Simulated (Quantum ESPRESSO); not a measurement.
## CaO: pressure against volume, fitted and tested on a withheld row

System: CaO, 1 Ca and 1 O in the cell, space group Fm-3m. From the study “CaO (Fm-3m): phonons against volume”.

Method: DFT LDA, scalar-relativistic, plane waves, GBRV ultrasoft pseudopotentials (Quantum ESPRESSO 7.5). Settings shared by all rows: cutoff 45 Ry, 8×8×8 k-mesh, fixed occupations, SCF threshold 1.00e-12 Ry. The q-mesh is coarse, and the expansion can converge slowly with it. The printed pressures lie 0.11 GPa below −dE/dV of the same runs on average, in a series that spans 9.9 GPa: energy and stress disagree, as they do when the basis is incomplete, so the pressures are not converged.

Each row is one run; the cell is scaled evenly and the fractional positions agree within 0.0002.

Results; the value marked ? is withheld (times on 8 MPI ranks of Arm Neoverse V2, shared host):

| volume (Å³/atom) | pressure (GPa) | time |
| --- | --- | --- |
| 12.661 | 4.266 | 1.8 s |
| 12.857 | 2.071 | 1.9 s |
| 13.053 | ? | 1.8 s |
| 13.249 | -1.816 | 1.9 s |
| 13.445 | -3.537 | 1.9 s |
| 13.706 | -5.625 | 1.9 s |

**Question.** What pressure should the row at volume = 13.053 Å³/atom hold? Fit a suitable law to the other rows.

**Law.** The bulk modulus is B = −dP/d ln V, and it changes with volume, so the pressure is fitted as a parabola in u = ln(V/13.249). In symbols, P = c0 + c1 u + c2 u², with pressure in GPa.

**Fit.** Least squares on 5 rows gives c0 = -1.81698, c1 = -121.484 and c2 = 273.576.

| volume (Å³/atom) | u | computed | fit | computed − fit |
| --- | --- | --- | --- | --- |
| 12.661 | -0.045396 | 4.266 | 4.2616 | 0.0044 |
| 12.857 | -0.030034 | 2.071 | 2.0784 | -0.0074 |
| 13.249 | 0 | -1.816 | -1.8170 | 0.0010 |
| 13.445 | 0.014685 | -3.537 | -3.5420 | 0.0050 |
| 13.706 | 0.033912 | -5.625 | -5.6221 | -0.0029 |

At V = 13.249, where u = 0, the slope gives B = −dP/d ln V = 121 GPa. The fit crosses zero pressure at u = -0.0145, V = 13.06 Å³/atom.

**Prediction.** At volume = 13.053 Å³/atom, u = -0.014904, so the law predicts 0.0544 GPa. The computed value is 0.049 GPa, 0.0054 below the prediction. The row lies between fitted rows, so this is an interpolation. The miss is about equal to the rms residual of the fit, 0.0047.

[Hosts, paths, dates, database ids (printed as entryN), source tags and the programs' standing remarks are cut or masked in the printed files.]

[A step with changed settings may run another functional than the one named; its input shows which.]
